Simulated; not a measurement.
# C (Fd-3m): V_C-Ga_C, q = +1, part 2 of 2

How does the lattice of C (Fd-3m) respond to V_C-Ga_C at charge +1, and which states lie at the filling edge? The model is a cell of 128 host atoms with 1 site emptied and Ga put on another atom's site.

Plane-wave PAW DFT, PBEsol; relaxation and single points of a defect supercell at fixed charge in a uniform background.

So far: Starting point; Relaxing the atoms, PBEsol.

## 3. Single point

Level of this step: plane-wave PAW DFT, PBEsol; single point of a charged defect supercell on the structure relaxed with PBEsol; PAW set soft_1.

Defect states can disperse in a cell of this size, so the energy is taken again at a 2×2×2 shifted mesh, on the relaxed structure. This run also reports how far each state near the gap is spread, and the spin density at the nuclei.

The sampling is now a 2×2×2 shifted mesh.

The input, qp1_M2.point/input.yaml:

```yaml
crystal:
  checkpoint: "../qp1_M2.relax.run"
  host: checkpoint
total_charge: 1
basis:
  ecutwfc: 420
  xc_grid: 2
hamiltonian:
  xc: pbesol
  pseudopotentials: { kind: paw, paw: { folder: soft_1 }, xc_functional: pbe }
kpoints:
  mp_grid: { grid: [2, 2, 2], shift: [0.5, 0.5, 0.5] }
magnetization:
  spin_polarized: true
  initial_magnetization: 2
  spin_locking: { lock_magnetization: hard }
scf:
  occupations: { method: fermi_dirac, width: 0.01 }
  max_iter: 80
output:
  forces: true
  eigenvalues: true
  charged_corrections:
    epsilon: 5.87
    static_epsilon: 5.87
    defect_position: [0.40625, 0.53125, 0.53125]
  eigenstates: { localisation: true }
  populations: true
  efg: {}
checkpoint:
  read: "../qp1_M2.relax.run"
  write: "../qp1_M2.point.run"
  compress: false
  write_wavefunctions: false
  write_every: 100000
```

Started as:

```console
$ dft run input.yaml --threads 4 --pin off --max-ram 15073MiB --backend cpu --events-out ev --progress --plain --runs-dir out
```

Numbers of over 12 decimals in the logs are rounded to 6 here.

The program printed:

```text
[...]
crystal.checkpoint: the structure is that of <dir>, a `relax` run, at its step 12: its result, under pbesol at a charge of 1 e; 127 atoms read, 0 with a starting moment; crystal.structure_sha256 for this input is
[...]
Crystal: 127 atoms, lattice volume = 718.100 Å³
Basis set: ecut = 420 eV, 14163 PW (Γ), exchange–correlation on 144×144×144 points (8 copies of the dense FFT grid, shifted against one another)
Bands: 386, of which v1, the nominal top of the filled ones, is band 258 counted from 1 (257 counted from 0)
Symmetry: 1 space group operations
[...]
k-points: 4 of 8 (time reversal used)
[...]
Stability of the state it starts from, as read at its close in the collinear treatment: not read negative (Ritz values of 1 − χ₀K, real part plus size of imaginary part, from 0.58 to 1.0, by its mixing steps under no symmetry); [...]
Starting moments: Σ|m| = 2 μB on 127 of 127 sites; this step starts from the density that it was given
[...]
iter 1 solved again at ethr=6.23e-6 eV; its pass at ethr=3.10e-3 eV (dr2=3.21e-2 eV) is discarded
[...]
SCF iter  10: F=-34829.267419 eV  HF=-34829.267419 eV  |F-HF|=2.31e-9  |Δ(HF+E_count)|=   1.87e-9  Δρ=4.04e-7 (↑2.04e-7 ↓4.04e-7)  dr2=2.61e-9  dr2_m=2.67e-10  M=2.000 μB ∫|m|=2.049 μB  ethr=1.14e-12  ⟨swp⟩=3.0  Hψ=6787  notcnv=0
SCF 1 converged in 10 iterations: F = -34829.267419 eV  dr2 = 2.61e-9
[...]
SCF converged after 10 iterations
[...]
Magnetization: 2.0000 μB (259.0000 up, 257.0000 down)
Absolute magnetization: 2.0516 μB (∫|ρ↑−ρ↓|, with the PAW one-centre terms)
[...]
Per-site moments (μB) at R_I (Å): [(0.000898694, 0.633974), (0.00114011, 0.633899), (0.00182958, 0.633660), [... 124 left out ...]
Free energy (F): -34829.267419 eV
[...]
Internal energy: -34829.261805 eV  (E = F + TS)
E sigma→0 (E₀):  -34829.264612 eV
Entropy (-TS):   -0.005615 eV (-0.044 meV/atom)
Fermi energy:    13.805740 (↑ 14.363165, ↓ 13.282576) eV
[...]
--- Forces (eV/Å), atoms counted from 1 ---
  atom   1  C      0.06362194     0.05380642     0.05213901
  atom   2  C     -0.06336763    -0.04548715    -0.04323783
  [... 50 atoms left out ...]
  atom  53  C      0.19824713     0.38990220     0.38820011
  atom  54  Ga     0.00048294    -0.00374930    -0.00564203
  atom  55  C     -0.03514199     0.04040141     0.00744717
  [... 5 atoms left out ...]
  atom  61  C     -0.03996359     0.01619759     0.02569558
  atom  62  C     -0.04224090     0.05564532    -0.02184292
  [... 14 atoms left out ...]
  atom  77  C      0.04311447    -0.05442334     0.02361667
  atom  78  C      0.03949325    -0.01436269    -0.02902906
  [... 4 atoms left out ...]
  atom  83  C      0.03059551     0.01377460    -0.04446355
  atom  84  C      0.03296627    -0.03865799    -0.00984185
  atom  85  C     -0.19459133    -0.38140445    -0.38645568
  [... 42 atoms left out ...]
  max |Σ_I F_I| component: 1.15e-7 eV/Å
--- PAW observables at the nuclei: V_zz in 10²¹ V/m², potentials from the cell's mean, atoms counted from 1 ---
  [... 104 lines on atoms farther from the defect left out ...]
  atom  53  C  V_zz =    +0.249523   η = 0.7136   by run symmetry: allowed
            electrostatic potential = -419.689456 V   contact ρ = 860.690694 e/Å³   contact ρ_s (e/Å³): all electrons +0.336791, valence +0.570005
  atom  54  Ga V_zz =    +7.865022   η = 0.4700   by run symmetry: allowed
[...]
atom  55  C  V_zz =    +0.133395   η = 0.7480   by run symmetry: allowed
[...]
atom  61  C  V_zz =    +0.131782   η = 0.7444   by run symmetry: allowed
[...]
atom  62  C  V_zz =    +0.118556   η = 0.3493   by run symmetry: allowed
[...]
atom  77  C  V_zz =    +0.118181   η = 0.3520   by run symmetry: allowed
[...]
atom  78  C  V_zz =    +0.129703   η = 0.7531   by run symmetry: allowed
[...]
atom  83  C  V_zz =    +0.122006   η = 0.3262   by run symmetry: allowed
[...]
atom  84  C  V_zz =    +0.131823   η = 0.7595   by run symmetry: allowed
[...]
atom  85  C  V_zz =    +0.243941   η = 0.7298   by run symmetry: allowed
[...]
--- Charged-cell corrections in eV (Makov–Payne, q = +1.000 e, ε = 5.870) ---
[...]
E_corr1          = +0.395605  (monopole, q²α_M/2εL)
[...]
--- Band table (eV; the first three rows and the last of 8) ---
[...]
[... further k-points left out ...]
--- Löwdin populations: 127 sites ---
  site symbol       q [e]    m [muB]
     0      C      3.9812     0.0014
     1      C      3.9812     0.0018
  [... 50 atoms left out ...]
    52      C      4.0813     0.2988
    53     Ga     12.4419     0.0782
    54      C      4.0993     0.1590
  [... 5 atoms left out ...]
    60      C      4.0993     0.1601
    61      C      3.9726     0.0119
  [... 14 atoms left out ...]
    76      C      3.9726     0.0119
    77      C      4.0995     0.1601
  [... 4 atoms left out ...]
    82      C      3.9726     0.0120
    83      C      4.0994     0.1590
    84      C      4.0816     0.2984
  [... 42 atoms left out ...]
  spilling = 0.003231 (of n_electrons = 516.000000)
```

Elapsed: 4.9 min, on 4 threads of Arm Neoverse V2, shared host; peak memory 5.6 GiB.

Under PBEsol at a 2×2×2 shifted mesh the largest force component on this structure is 0.39 eV/Å, so it isn't at rest in these settings.

States next to the filling edge at the first k-point, on the run's own zero (eigenstates.tsv). The participation number counts the atoms that a state is spread over, of 127; bands count from 0.

| spin | band | energy (eV) | occupation | participation | largest share on | share |
| --- | --- | --- | --- | --- | --- | --- |
| down | 251 | 12.189 | 1.00 | 109.2 | C10 | 0.01 |
| down | 252 | 12.205 | 1.00 | 116.1 | C53 | 0.01 |
| down | 253 | 12.554 | 1.00 | 105.3 | C53 | 0.02 |
| down | 254 | 12.921 | 1.00 | 69.7 | C78 | 0.04 |
| down | 255 | 13.181 | 1.00 | 113.2 | C85 | 0.02 |
| down | 256 | 13.224 | 1.00 | 39.8 | Ga54 | 0.06 |
| down | 257 | 13.304 | 0.11 | 27.9 | C85 | 0.11 |
| down | 258 | 14.833 | 0.00 | 11.7 | C53 | 0.19 |
| down | 259 | 15.058 | 0.00 | 13.1 | C55 | 0.13 |
| down | 260 | 18.129 | 0.00 | 111.0 | C56 | 0.01 |
| down | 261 | 18.157 | 0.00 | 121.5 | C46 | 0.01 |
| up | 253 | 12.462 | 1.00 | 92.2 | C53 | 0.03 |
| up | 254 | 12.788 | 1.00 | 41.0 | C78 | 0.06 |
| up | 255 | 12.970 | 1.00 | 41.3 | C85 | 0.09 |
| up | 256 | 13.096 | 1.00 | 75.5 | C55 | 0.04 |
| up | 257 | 13.189 | 1.00 | 119.5 | C1 | 0.01 |
| up | 258 | 14.325 | 0.98 | 13.1 | C53 | 0.18 |
| up | 259 | 14.748 | 0.00 | 14.3 | C55 | 0.13 |
| up | 260 | 18.110 | 0.00 | 112.0 | C56 | 0.01 |
| up | 261 | 18.140 | 0.00 | 121.5 | C46 | 0.01 |
| up | 262 | 18.151 | 0.00 | 118.1 | C43 | 0.01 |
| up | 263 | 18.169 | 0.00 | 116.8 | C21 | 0.01 |

Valence electrons by atom (Löwdin), nearest atoms first, with the excess over far atoms of the same element, which can also hold differences between inequivalent host sites (the log counts sites from 0):

| atom | distance from the centre (Å) | electrons | excess |
| --- | --- | --- | --- |
| Ga54 | 0.00 | 12.442 | - |
| C84 | 2.03 | 4.099 | 0.119 |
| C78 | 2.03 | 4.099 | 0.120 |
| C61 | 2.04 | 4.099 | 0.119 |
| C55 | 2.04 | 4.099 | 0.119 |
| C85 | 2.08 | 4.082 | 0.102 |
| C53 | 2.08 | 4.081 | 0.101 |
| C83 | 2.65 | 3.973 | -0.007 |

The largest moments in the atoms' spheres: C53 0.13, C85 0.13, C61 0.07, C78 0.07, C55 0.07, C84 0.07 μB.

Contact couplings A = (2/3) μ0 ge μB gN μN ρs / (2S h), for each element's most abundant magnetic isotope:

| atom | isotope | distance from the centre (Å) | contact spin density (e/Å³) | A (MHz) |
| --- | --- | --- | --- | --- |
| Ga54 | 69Ga | 0.00 | -1.24 | -98.9 |
| C53 | 13C | 2.08 | 0.337 | 28.1 |
| C85 | 13C | 2.08 | 0.337 | 28.1 |
| C61 | 13C | 2.04 | 0.263 | 21.9 |
| C78 | 13C | 2.03 | 0.263 | 21.9 |
| C55 | 13C | 2.04 | 0.262 | 21.8 |
| C84 | 13C | 2.03 | 0.261 | 21.8 |
| C21 | 13C | 4.43 | 0.0865 | 7.2 |
| C117 | 13C | 4.43 | 0.0864 | 7.2 |
| C51 | 13C | 4.08 | 0.0780 | 6.5 |

From the caveats of place-levels on the PBEsol run of this state at a 2×2×2 shifted mesh, each cut to its opening words:

- charge +1 (2 μB): it parts from the run at its places by a charge that spreads by about 1.7 Å along one vector (1.4 Å or more is wide), by its potential at epsilon 5.87, taken [...]
- charge +1 (2 μB): its moments are held at its close (magnetization.spin_locking), by a field of 0.540 eV a Bohr magneton, and its energy and levels are of the state that this [...]

## 4. Outcome

| Quantity | Value |
| --- | --- |
| charge | +1 |
| total moment | 2.00 μB, locked in the input |
| energy over the lowest state of this charge, uncorrected | 1.12 eV |
| energy gained in the first finished relaxation of this state as set up | 16.68 eV, from the randomly displaced start |
| largest displacement from the ideal sites | 0.76 Å |
| atoms nearest to the centre | Ga 0.00, C 2.03, C 2.03, C 2.04, C 2.04, C 2.08, C 2.08 Å |
| correction by place-levels, image charge and alignment (PBEsol) | 0.31 eV |
| states at the filling edge | filled in part |

**Reading.** At charge +1 the cell relaxes by 16.68 eV from its start (a figure that depends in part on that start) in its first finished relaxation; after the last one (PBEsol) atoms stand up to 0.76 Å from the ideal sites. place-levels (PBEsol) holds charge +1 at 0 μB (lowest) and 2 μB (1.11 eV over the lowest), and puts (+1/0) at 0.56 eV above the valence top, with a gap of 4.02 eV. Another run of this charge, with another spin or start, lies 1.12 eV lower under PBEsol at a 2×2×2 shifted mesh, so this is not the ground state. The energy fell by 16.680 eV from the randomly displaced start; against the sites as typed, Ga54 ends farthest off, by 0.76 Å, once the mean shift is taken out. Under PBEsol at a 2×2×2 shifted mesh, some levels at the filling edge are filled in part, under a smearing of 0.01 eV. Keep in mind: PBEsol makes the gap too small and tends to spread out bound carriers; force components of up to 0.39 eV/Å remain in a run at the final settings.

[Logs are printed without paths, hosts, clocks, repeated set-up lines and the standing remarks that a program may print on its own settings, such as how far it seeks lower states.]

[Hosts, paths, dates, database ids (printed as entryN), source tags and the programs' standing remarks are cut or masked in the printed files.]

[A defect's name tells the site on which it was built; relaxed atoms can leave that site.]

[For some hosts the program warned that the k-mesh of the response run may be too coarse for force constants and the static dielectric constant; such warnings are not shown here.]
